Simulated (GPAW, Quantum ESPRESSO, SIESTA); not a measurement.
**How stiff is fcc Ir? Volume scan at PBE**

Aim: the equation of state of fcc Ir at PBE, from a volume scan solved by several programs.

Numbers are calculated unless marked as measured.

**What experiment says.**

“Strong-coupling superconductivity of SrIr2 and SrRh2: Phonon engineering of metallic Ir and Rh” (2021, arxiv:2108.03692) quotes from earlier work for Ir, fcc (bulk crystal): lattice constant a (experimental lattice constant, quoted) 3.838 Å.

## 1. Set-up

The cell holds 1 atom (1 Ir). It starts from typed lattice constants, and its volume is changed by -8 to +8 %. Symmetry fixes shape and atoms, so all levels solve the scaled cells as they are.

## 2. One input

Quantum ESPRESSO 7.5: Kohn-Sham DFT, PBE, GBRV 1.5 ultrasoft pseudopotentials, plane waves. Its pw.in for the cell at +0 %:

```
&control
  calculation = 'scf'
  pseudo_dir = './pseudo'
  outdir = './tmp'
  disk_io = 'none'
  tprnfor = .true.
  tstress = .true.
/
&system
  ibrav = 0
  nat = 1
  ntyp = 1
  ecutwfc = 45
  ecutrho = 270
  occupations = 'smearing'
  smearing = 'fd'
  degauss = 0.007350
/
&electrons
  conv_thr = 1.0e-08
  electron_maxstep = 100
  mixing_beta = 0.3
  mixing_mode = 'plain'
  diagonalization = 'david'
/
ATOMIC_SPECIES
Ir 192.217 Ir.upf
CELL_PARAMETERS angstrom
0.00000 1.93500 1.93500
1.93500 0.00000 1.93500
1.93500 1.93500 0.00000
ATOMIC_POSITIONS crystal
Ir 0.00000 0.00000 0.00000
K_POINTS automatic
14 14 14 0 0 0
```

Wall time 5.1 s (2 MPI ranks of Arm Neoverse V2, shared host); peak memory 0.17 GiB; 10 s of CPU time.

## 3. Programs and settings

| level | basis or training data | k-meshes | runs with an energy | CPU time | peak memory (GiB) |
| --- | --- | --- | --- | --- | --- |
| QE, PBE (reference) | plane waves, GBRV 1.5 ultrasoft, 45/270 Ry | 14×14×14 | 9 of 9 | 90 s | 0.17 |
| GPAW plane waves, PBE | plane waves, PAW, 650 eV | 14×14×14 | 9 of 9 | – | – |
| SIESTA DZP, PBE | DZP orbitals, shift 0.01 Ry, mesh 400 Ry | 14×14×14 | 9 of 9 | – | – |

CPU times are sums over those runs, relaxations that stopped short among them, on a shared host, and rough.

## 4. Energy and pressure

Energy over each level's lowest row (meV an atom), then pressure (GPa):

```csv
volume change (%),volume (Å³/atom),"E, QE, PBE","E, GPAW plane waves, PBE","E, SIESTA DZP, PBE","P, QE, PBE","P, GPAW plane waves, PBE","P, SIESTA DZP, PBE"
-8,13.331,124.59,114.97,131.91,36.56,35.01,38.07
-6,13.621,68.15,61.26,73.64,25.80,24.46,26.59
-4,13.911,29.91,25.52,33.95,16.34,15.11,17.91
-2,14.200,7.82,5.73,9.55,7.96,6.84,9.02
+0,14.490,0.00,0.00,0.00,0.54,-0.49,1.99
+2,14.780,4.82,6.78,2.96,-6.03,-6.97,-5.45
+4,15.070,20.83,24.60,18.70,-11.83,-12.70,-11.70
+6,15.360,46.71,52.17,44.07,-16.96,-17.76,-16.67
+8,15.649,81.32,88.33,79.71,-21.48,-22.22,-22.64
```

## 5. Fits

Third-order Birch–Murnaghan fits: the energy is a cubic in V^(−2/3), fitted to the energies of the rows that share one k-mesh, or through its derivative to the printed pressures. A tick marks the fit quoted below: that to energies where it misses by under 0.12 meV an atom, else that to pressures.

| level | fitted to | V0 (Å³/atom) | a (Å) | B0 (GPa) | B′ | r.m.s. miss |
| --- | --- | --- | --- | --- | --- | --- |
| QE, PBE | energies, 9 rows ✓ | 14.519 | 3.873 | 345.2 | 5.13 | 0.01 meV/atom |
| QE, PBE | pressures, 9 rows | 14.512 | 3.872 | 345.8 | 5.15 | 0.01 GPa |
| GPAW plane waves, PBE | energies, 9 rows ✓ | 14.472 | 3.868 | 346.5 | 5.11 | 0.01 meV/atom |
| GPAW plane waves, PBE | pressures, 9 rows | 14.470 | 3.868 | 346.5 | 5.11 | 0.01 GPa |
| SIESTA DZP, PBE | energies, 9 rows | 14.556 | 3.876 | 353.8 | 4.11 | 0.19 meV/atom |
| SIESTA DZP, PBE | pressures, 9 rows ✓ | 14.554 | 3.876 | 357.2 | 4.21 | 0.37 GPa |

## 6. Findings

From its energies, the reference gives V0 = 14.519 Å³ an atom (a = 3.873 Å), B0 = 345 GPa and B′ = 5.1. GPAW plane waves, PBE (energies) lies -0.32 % from it in volume and +0.4 % in bulk modulus. SIESTA DZP, PBE (pressures) lies +0.24 % from it in volume and +3.5 % in bulk modulus. The energies of SIESTA DZP, PBE scatter about their fit by 0.19 meV an atom even on one mesh, so the pressures are quoted there. Where both fits stand, they agree on V0 within 0.3 %.

Computed beside measured:

```
              quantity  measured         QE, PBE  GPAW plane waves, PBE  SIESTA DZP, PBE
lattice constant a (Å)     3.838  3.873 (+0.9 %)         3.868 (+0.8 %)   3.876 (+1.0 %)
```

Measured values from arxiv:2108.03692 (2021).

**Against experiment.** The reference's lattice constant a lies +0.9 % from the measured 3.838 Å, the other levels' +0.8 to +1.0 %. The grades are ours: good and fair within 0.7 and 1.5 % for the lattice constant a. Zero-point motion and thermal motion are not in the computed lattice constants. As a rule both would widen the computed cell, so the excess over experiment is if anything larger than shown.

**Limits.** The nuclei are static, without zero-point or thermal motion. Spin–orbit coupling is left out. SIESTA's automatically made basis is far from complete, and its potentials were converted by us (checked for H, C, O, Si, Ge and Ca alone). The DFT runs use Fermi–Dirac occupations of width 0.1 eV, and energies are free energies.

[Logs are printed without paths, hosts, clocks, repeated set-up lines and the standing remarks that a program may print on its own settings, such as how far it seeks lower states.]

[Hosts, paths, dates, database ids (printed as entryN), source tags and the programs' standing remarks are cut or masked in the printed files.]
